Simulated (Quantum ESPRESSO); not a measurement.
## ZrO2 (Cubic zirconia): what a setting does to the phonons

Wanted: convergence of the phonon frequencies of ZrO2 (Cubic zirconia).

Method: DFT LDA, scalar-relativistic, plane waves, PseudoDojo norm-conserving pseudopotentials, in Quantum ESPRESSO 7.5.

This is a report of a sequence of runs, with most program output left out.

The database entry behind the starting cell differs from later determinations by our own check (about 0.5 % short), so it need not match the best structure at ambient conditions.

## (1) Starting point

Symmetry: Fm-3m, No. 225, cubic system. The conventional cell has a = 5.070 Å, b = 5.070 Å, c = 5.070 Å, α = 90.00°, β = 90.00°, γ = 90.00°. Nearest to Zr lie 8 O at 2.20 Å. Nearest to O lie 4 Zr at 2.20 Å. Farther neighbours and most contacts between anions are not listed.

## (2) A first look

A cheap run with smearing and empty bands tells whether the crystal has a gap, which decides between fixed occupations and smearing later on.

probe.in reads:

```
 &control
    calculation='scf',
    prefix='x',
    outdir='./tmp',
    pseudo_dir='./pseudo',
    tprnfor=.true.,
    tstress=.true.,
    verbosity='high',
 /
 &system
    ibrav=2,
    celldm(1)=9.58091145,
    nat=3,
    ntyp=2,
    ecutwfc=92.0,
    occupations='smearing',
    smearing='gaussian',
    degauss=0.01,
 /
 &electrons
    conv_thr=1.0d-07,
    mixing_beta=0.7,
    electron_maxstep=100,
 /
ATOMIC_SPECIES
 Zr     91.2240  Zr.upf
 O      15.9990  O.upf
ATOMIC_POSITIONS crystal
 Zr     0.000000000   0.000000000   0.000000000
 O      0.750000000   0.750000000   0.750000000
 O      0.250000000   0.250000000   0.250000000
K_POINTS automatic
 6 6 6 0 0 0
```

Started as:

```console
$ OMP_NUM_THREADS=1 mpirun -n 4 pw.x -nk 4 -in probe.in > probe.out
```

Wall time 5.8 s (4 MPI ranks of Arm Neoverse V1, shared host).

Read from the output:

| Item | Value |
| --- | --- |
| volume per atom | 10.86 Å³ |
| pressure | -6.959 GPa |
| gap on the k-mesh | 3.286 eV |

A gap of 3.3 eV opens on this mesh, so the crystal is taken as an insulator; the start stands at -7.0 GPa.

## (3) Relaxation

The relaxation runs at a cutoff a fifth above that of the response, since stress converges more slowly with the basis than frequencies do. Forces and stress are brought to rest with tight thresholds.

relax.in reads:

```
 &control
    calculation='vc-relax',
    prefix='x',
    outdir='./tmp',
    pseudo_dir='./pseudo',
    tprnfor=.true.,
    tstress=.true.,
    forc_conv_thr=2.0d-05,
    etot_conv_thr=1.0d-07,
    nstep=40,
 /
 &system
    ibrav=2,
    celldm(1)=9.58091145,
    nat=3,
    ntyp=2,
    ecutwfc=110,
    occupations='fixed',
    nbnd=14,
 /
 &electrons
    conv_thr=1.0d-11,
    mixing_beta=0.7,
    electron_maxstep=100,
 /
 &ions
 /
 &cell
    press_conv_thr=0.2,
 /
ATOMIC_SPECIES
 Zr     91.2240  Zr.upf
 O      15.9990  O.upf
ATOMIC_POSITIONS crystal
 Zr     0.000000000   0.000000000   0.000000000
 O      0.750000000   0.750000000   0.750000000
 O      0.250000000   0.250000000   0.250000000
K_POINTS automatic
 8 8 8 0 0 0
```

Started as:

```console
$ OMP_NUM_THREADS=1 mpirun -n 4 pw.x -nk 4 -in relax.in > relax.out
```

The job ended after 59 s (4 MPI ranks).

Relaxation path:

```tsv
step	energy less that of the first step (eV)	largest force (eV/Å)	pressure (GPa)	volume (Å³)
1	0.0000	0.0000	-6.96	32.58
2	-0.0174	0.0000	2.35	31.44
3	-0.0194	0.0000	-0.10	31.72
4	-0.0194	0.0000	0.00	31.71
5	-0.0194	0.0000	0.00	31.71
6	-0.0194	0.0000	0.00	31.71
```

```tsv
conventional cell, symmetrised	before	after	change
a (Å)	5.070	5.024	-0.9 %
b (Å)	5.070	5.024	-0.9 %
c (Å)	5.070	5.024	-0.9 %
volume (Å³/atom)	10.86	10.57	-2.7 %
```

The relaxed structure:

```
Zr O
1.0
    -2.51215    0.00000    2.51215
     0.00000    2.51215    2.51215
    -2.51215    2.51215    0.00000
Zr O
1 2
Direct
  0.00000 0.00000 0.00000
  0.75000 0.75000 0.75000
  0.25000 0.25000 0.25000
```

The last row of the table of steps is pw.x's closing run on a basis chosen anew for the final cell, so its energy can jump.

This step gave:

```yaml
volume_per_atom: 10.57 Å³
pressure: 0 GPa
gap_on_the_k_mesh: 3.358 eV
```

The volume changes by -2.7 % from the cell with which this run began.

## (4) Self-consistent run for the response

Perturbation theory inherits every error of the wavefunctions, so the threshold is set near the limit of the arithmetic. With a gap, occupations are fixed, which also allows the response to an electric field.

scf.in reads:

```
 &control
    calculation='scf',
    prefix='x',
    outdir='./tmp',
    pseudo_dir='./pseudo',
    tprnfor=.true.,
    tstress=.true.,
 /
 &system
    ibrav=2,
    celldm(1)=9.49456891,
    nat=3,
    ntyp=2,
    ecutwfc=92.0,
    occupations='fixed',
    nbnd=14,
 /
 &electrons
    conv_thr=1.0d-12,
    mixing_beta=0.7,
    electron_maxstep=100,
 /
ATOMIC_SPECIES
 Zr     91.2240  Zr.upf
 O      15.9990  O.upf
ATOMIC_POSITIONS crystal
 Zr     0.000000000   0.000000000   0.000000000
 O      0.750000000   0.750000000   0.750000000
 O      0.250000000   0.250000000   0.250000000
K_POINTS automatic
 8 8 8 0 0 0
```

Started as:

```console
$ OMP_NUM_THREADS=1 mpirun -n 4 pw.x -nk 4 -in scf.in > scf.out
```

The job ended after 13 s (4 MPI ranks).

Read from the output:

```yaml
pressure: 0.003000 GPa
```

The cell stands at 0.0030 GPa, close enough for phonons.

## (5) Zone-centre response

At q = 0 one unit cell holds all displacements; symmetry groups them into irreducible representations that are solved one by one. The response to a field gives ε∞ and the Born charges, which polar modes need.

ph.in reads:

```
phonons
 &inputph
    prefix='x',
    outdir='./tmp',
    fildyn='g.dyn',
    tr2_ph=1.0d-18,
    epsil=.true.,
 /
0.000000000000 0.000000000000 0.000000000000
```

Started as:

```console
$ OMP_NUM_THREADS=1 mpirun -n 4 ph.x -nk 4 -in ph.in > ph.out
```

Wall time 4.8 min (4 MPI ranks).

Read from the output:

```
miss of the charge sum rule                                       : 3.10e-4 e
largest acoustic frequency at the zone centre before the sum rule : 1.15 cm⁻¹
highest optical zone-centre mode (no LO-TO term)                  : 582.8 cm⁻¹
lowest optical zone-centre mode                                   : 265.0 cm⁻¹
mean high-frequency dielectric constant                           : 5.770
largest Born charge in size (third of the trace)                  : 5.742 e
```

Born charge (rows field, columns displacement), before the sum rule (e), principal values of the symmetric part by kind of site:

```tsv
atom	atoms with these values	low	middle	high	mean
Zr1	1	5.74	5.74	5.74	5.74
O2	2	-2.87	-2.87	-2.87	-2.87
```

In full for O2:

```
-2.87  0.00  0.00
 0.00 -2.87  0.00
 0.00  0.00 -2.87
```

High-frequency dielectric tensor:

```
5.77 0.00 0.00
0.00 5.77 0.00
0.00 0.00 5.77
```

The acoustic modes at Γ come out as far as 1.1 cm⁻¹ from zero, where they should vanish, a small numerical error; the Born charges miss their sum rule by 3.1e-4 e, which is good.

## (6) Zone-centre analysis

A rigid shift of the crystal must cost nothing, but grids and finite bases break this; the acoustic sum rule is imposed before the matrix is diagonalised again. With Born charges the intensities follow, and the static dielectric tensor.

dynmat.in reads:

```
 &input
    fildyn='g.dyn',
    asr='simple',
    fileig='dynmat.eig',
    lperm=.true.,
 /
```

Started as:

```console
$ dynmat.x -in dynmat.in > dynmat.out
```

Run time: 0.47 s. Hardware: 1 thread.

Read from the output:

| Item | Value |
| --- | --- |
| mean static dielectric constant | 36.53 |

Unit eigenvectors of the mass-weighted matrix after the sum rule; no LO-TO term. Modes at Γ, with each element's share of the kinetic energy:

```tsv
mode	frequency (cm⁻¹)	symmetry	Zr %	O %
1	0.0	acoustic	74	26
2	0.0	acoustic	74	26
3	0.0	acoustic	74	26
4	265.0	T1u	26	74
5	265.0	T1u	26	74
6	265.0	T1u	26	74
7	582.8	T2g	0	100
8	582.8	T2g	0	100
9	582.8	T2g	0	100
```

Displacements in mode 4 (265.0 cm⁻¹), the largest set to 1:
```
Zr1 -0.11 -0.35 -0.15
O2   0.32  1.00  0.44
O3   0.32  1.00  0.44
```

Displacements in mode 8 (582.8 cm⁻¹), the largest set to 1:
```
Zr1  0.00  0.00  0.00
O2   0.00  0.00  1.00
O3   0.00  0.00 -1.00
```

Degenerate modes summed, no LO-TO term. Infrared lines, with heights relative to the strongest:

```tsv
position (cm⁻¹)	lines merged	label	IR intensity, relative
265	3	T1u	100
583	3	T2g	0.0
```

Static dielectric tensor (ions relaxed, fixed cell):

```
36.53  0.00  0.00
 0.00 36.53  0.00
 0.00  0.00 36.53
```

The rule moves no optical mode by more than 0.1 cm⁻¹.

## (7) Modes along a direction of q (1 0 0)

A longitudinal polar mode sets up a macroscopic field that stiffens it; the term hangs on the direction from which q goes to zero.

dynmat.in reads:

```
 &input
    fildyn='g.dyn',
    asr='simple',
    fileig='dynmat.eig',
    q(1)=1.0,
    q(2)=0.0,
    q(3)=0.0,
 /
```

Started as:

```console
$ dynmat.x -in dynmat.in > dynmat.out
```

Wall time 0.45 s (1 thread).

Read from the output:

```yaml
highest_mode_moved_by_the_lo_to_term: 666.7 cm⁻¹
```

Zone-centre frequencies as printed; negative means imaginary. Modes:

```tsv
mode	frequency (cm⁻¹)
1	0
2	0
3	0
4	265
5	265
6	582.8
7	582.8
8	582.8
9	666.7
```

The field moves one mode, from 265 to 667 cm⁻¹; the others stay.

## (8) Self-consistent run for the response, k mesh 4×4×4

The response is a sum over the zone, so the k mesh is scanned at a fixed cell.

scf.in, as its differences from that of step 4:

```diff
@@ -30,2 +30,2 @@
 K_POINTS automatic
- 8 8 8 0 0 0
+ 4 4 4 0 0 0
```

Started as:

```console
$ OMP_NUM_THREADS=1 mpirun -n 4 pw.x -nk 4 -in scf.in > scf.out
```

It took 5.3 s on 4 MPI ranks; 21 s of CPU time.

## (9) Zone-centre response, k mesh 4×4×4

It starts from a fresh copy of the ground state of step 8.

ph.in, as its differences from that of step 5:

```diff
@@ -4,3 +4,3 @@
     outdir='./tmp',
-    fildyn='g.dyn',
+    fildyn='s.dyn',
     tr2_ph=1.0d-18,
```

Started as:

```console
$ OMP_NUM_THREADS=1 mpirun -n 4 ph.x -nk 4 -in ph.in > ph.out
```

Run time: 82 s. Hardware: 4 MPI ranks; 5.5 min of CPU time.

## (10) Self-consistent run for the response, k mesh 6×6×6

scf.in, as its differences from that of step 8:

```diff
@@ -30,2 +30,2 @@
 K_POINTS automatic
- 4 4 4 0 0 0
+ 6 6 6 0 0 0
```

Started as:

```console
$ OMP_NUM_THREADS=1 mpirun -n 4 pw.x -nk 4 -in scf.in > scf.out
```

It took 8.7 s on 4 MPI ranks.

## (11) Zone-centre response, k mesh 6×6×6

It starts from a fresh copy of the ground state of step 10.

ph.in is that of step 9.

Started as:

```console
$ OMP_NUM_THREADS=1 mpirun -n 4 ph.x -nk 4 -in ph.in > ph.out
```

Wall time 2.6 min (4 MPI ranks).

## (12) Linear response at Γ, k mesh 8×8×8

It starts from a fresh copy of the ground state of step 4.

ph.in is that of step 11.

The job ended after 4.8 min (4 MPI ranks; 19 min of CPU time).

The highest optical mode without the LO-TO term lies at 582.8 cm⁻¹, +0.0 from the run before, and the lowest at 265.0 cm⁻¹.

## (13) Self-consistent run for the response, k mesh 10×10×10

scf.in, as its differences from that of step 10:

```diff
@@ -30,2 +30,2 @@
 K_POINTS automatic
- 6 6 6 0 0 0
+ 10 10 10 0 0 0
```

Started as:

```console
$ OMP_NUM_THREADS=1 mpirun -n 4 pw.x -nk 4 -in scf.in > scf.out
```

Run time: 23 s. Hardware: 4 MPI ranks; 92 s of CPU time.

## (14) Zone-centre response, k mesh 10×10×10

It starts from a fresh copy of the ground state of step 13.

ph.in is that of step 12.

Started as:

```console
$ OMP_NUM_THREADS=1 mpirun -n 4 ph.x -nk 4 -in ph.in > ph.out
```

It took 7.4 min on 4 MPI ranks.

The highest optical mode without the LO-TO term lies at 582.8 cm⁻¹, -0.0 from the run before, and the lowest at 265.0 cm⁻¹.

## (15) Ground state, k mesh 12×12×12

scf.in, as its differences from that of step 13:

```diff
@@ -30,2 +30,2 @@
 K_POINTS automatic
- 10 10 10 0 0 0
+ 12 12 12 0 0 0
```

Started as:

```console
$ OMP_NUM_THREADS=1 mpirun -n 4 pw.x -nk 4 -in scf.in > scf.out
```

The job ended after 38 s (4 MPI ranks; 2.6 min of CPU time).

## (16) Zone-centre response, k mesh 12×12×12

It starts from a fresh copy of the ground state of step 15.

ph.in is that of step 14.

Started as:

```console
$ OMP_NUM_THREADS=1 mpirun -n 4 ph.x -nk 4 -in ph.in > ph.out
```

Wall time 11 min (4 MPI ranks).

The highest optical mode without the LO-TO term lies at 582.8 cm⁻¹, +0.0 from the run before, and the lowest at 265.0 cm⁻¹.

## (17) Ground state, k mesh 14×14×14

scf.in, as its differences from that of step 15:

```diff
@@ -30,2 +30,2 @@
 K_POINTS automatic
- 12 12 12 0 0 0
+ 14 14 14 0 0 0
```

Started as:

```console
$ OMP_NUM_THREADS=1 mpirun -n 4 pw.x -nk 4 -in scf.in > scf.out
```

Elapsed: 51 s, on 4 MPI ranks; 3.4 min of CPU time.

## (18) Linear response at Γ, k mesh 14×14×14

It starts from a fresh copy of the ground state of step 17.

ph.in is that of step 16.

Started as:

```console
$ OMP_NUM_THREADS=1 mpirun -n 4 ph.x -nk 4 -in ph.in > ph.out
```

Wall time 16 min (4 MPI ranks).

The highest optical mode without the LO-TO term lies at 582.8 cm⁻¹, +0.0 from the run before, and the lowest at 265.0 cm⁻¹.

## (19) Self-consistent run for the response, k mesh 16×16×16

scf.in, as its differences from that of step 17:

```diff
@@ -30,2 +30,2 @@
 K_POINTS automatic
- 14 14 14 0 0 0
+ 16 16 16 0 0 0
```

Started as:

```console
$ OMP_NUM_THREADS=1 mpirun -n 4 pw.x -nk 4 -in scf.in > scf.out
```

Elapsed: 59 s, on 4 MPI ranks.

## (20) Zone-centre response, k mesh 16×16×16

It starts from a fresh copy of the ground state of step 19.

ph.in is that of step 18.

Started as:

```console
$ OMP_NUM_THREADS=1 mpirun -n 4 ph.x -nk 4 -in ph.in > ph.out
```

Elapsed: 23 min, on 4 MPI ranks; 90 min of CPU time.

The highest optical mode without the LO-TO term lies at 582.8 cm⁻¹, +0.0 from the run before, and the lowest at 265.0 cm⁻¹.

## (21) The series together: k divisions

No sum rule. Series, by row:

```tsv
k divisions (longest)	mode 1 (cm⁻¹)	mode 2 (cm⁻¹)	mode 3 (cm⁻¹)	mode 4 (cm⁻¹)	mode 5 (cm⁻¹)	mode 6 (cm⁻¹)	mode 7 (cm⁻¹)	mode 8 (cm⁻¹)	mode 9 (cm⁻¹)	mean ε∞	pressure (GPa)	CPU time (s)
4	-0.23	-0.23	-0.23	264.2	264.2	264.2	582.7	582.7	582.7	5.788	0	349.1
6	1.15	1.15	1.15	264.9	264.9	264.9	582.8	582.8	582.8	5.773	0	648.9
8	1.15	1.15	1.15	265	265	265	582.8	582.8	582.8	5.77	0	1192
10	-0.86	-0.86	-0.86	265	265	265	582.8	582.8	582.8	5.77	0	1877
12	0.87	0.87	0.87	265	265	265	582.8	582.8	582.8	5.77	0	2832
14	-0.68	-0.68	-0.68	265	265	265	582.8	582.8	582.8	5.77	0	4073
16	1.05	1.05	1.05	265	265	265	582.8	582.8	582.8	5.77	0	5637
```

Shifts of the modes along the series. Table of frequency less that of the tightest run by k divisions:

```tsv
k divisions	optical mode 1 (cm⁻¹)	optical mode 4 (cm⁻¹)
4.00	-0.81	-0.13
6.00	-0.04	0
8.00	0	0.01
10.00	-0.01	0
12.00	0	0
14.00	-0.01	0
16.00	0	0
```

The optical modes lie up to 0.8 cm⁻¹ from the reference run of the series, and 0.01 cm⁻¹ in the run next to it. These are the frequencies of ph.x before the sum rule.

## (22) Summary of results

```
space group after relaxation                                           : Fm-3m
volume per atom                                                        : 10.6 Å³
gap on the k-mesh                                                      : 3.36 eV
highest optical zone-centre mode (no LO-TO term)                       : 582.8 cm⁻¹
lowest optical zone-centre mode                                        : 265.0 cm⁻¹
highest mode moved by the LO-TO term                                   : 666.7 cm⁻¹
mean high-frequency dielectric constant                                : 5.77
largest Born charge in size (third of the trace)                       : 5.74 e
mean static dielectric constant                                        : 36.5
imaginary optical modes at the zone centre (no q mesh in this session) : none
shift between the two tightest values of k divisions                   : 0.0100 cm⁻¹
```

In words: The step to the tightest k divisions moves no mode (acoustic ones at Γ apart) by more than 0.05 cm⁻¹, and from k divisions 4 on these modes hold within 1 cm⁻¹ of the tightest run. Over the series in k divisions the highest listed mode runs from 582.7 to 582.8 cm⁻¹ and the CPU time spans a factor of 16. At the LDA level the optical modes of ZrO2 (Cubic zirconia) at the zone centre (no LO-TO term) run from 265 to 583 cm⁻¹. Along the directions run, the highest mode that the macroscopic field moves lies at 667 cm⁻¹. Lattice motion raises the mean dielectric constant from 5.770 to 36.53. The Born charge of Zr is 5.742 e against a formal charge of +4: displacements drive charge along the bonds, a mark of mixed ionic and covalent bonding and of large LO-TO splittings. Of the 6 optical modes, 3 are infrared active alone and 3 are Raman active alone; inversion symmetry keeps the two sets apart. These are harmonic frequencies at zero temperature: anharmonic shifts and linewidths and thermal expansion are left out.

[Host names and launcher messages were left out of these logs when they were recorded.]

[Logs are printed without paths, hosts, clocks, repeated set-up lines and the standing remarks that a program may print on its own settings, such as how far it seeks lower states.]

[Hosts, paths, dates, database ids (printed as entryN), source tags and the programs' standing remarks are cut or masked in the printed files.]
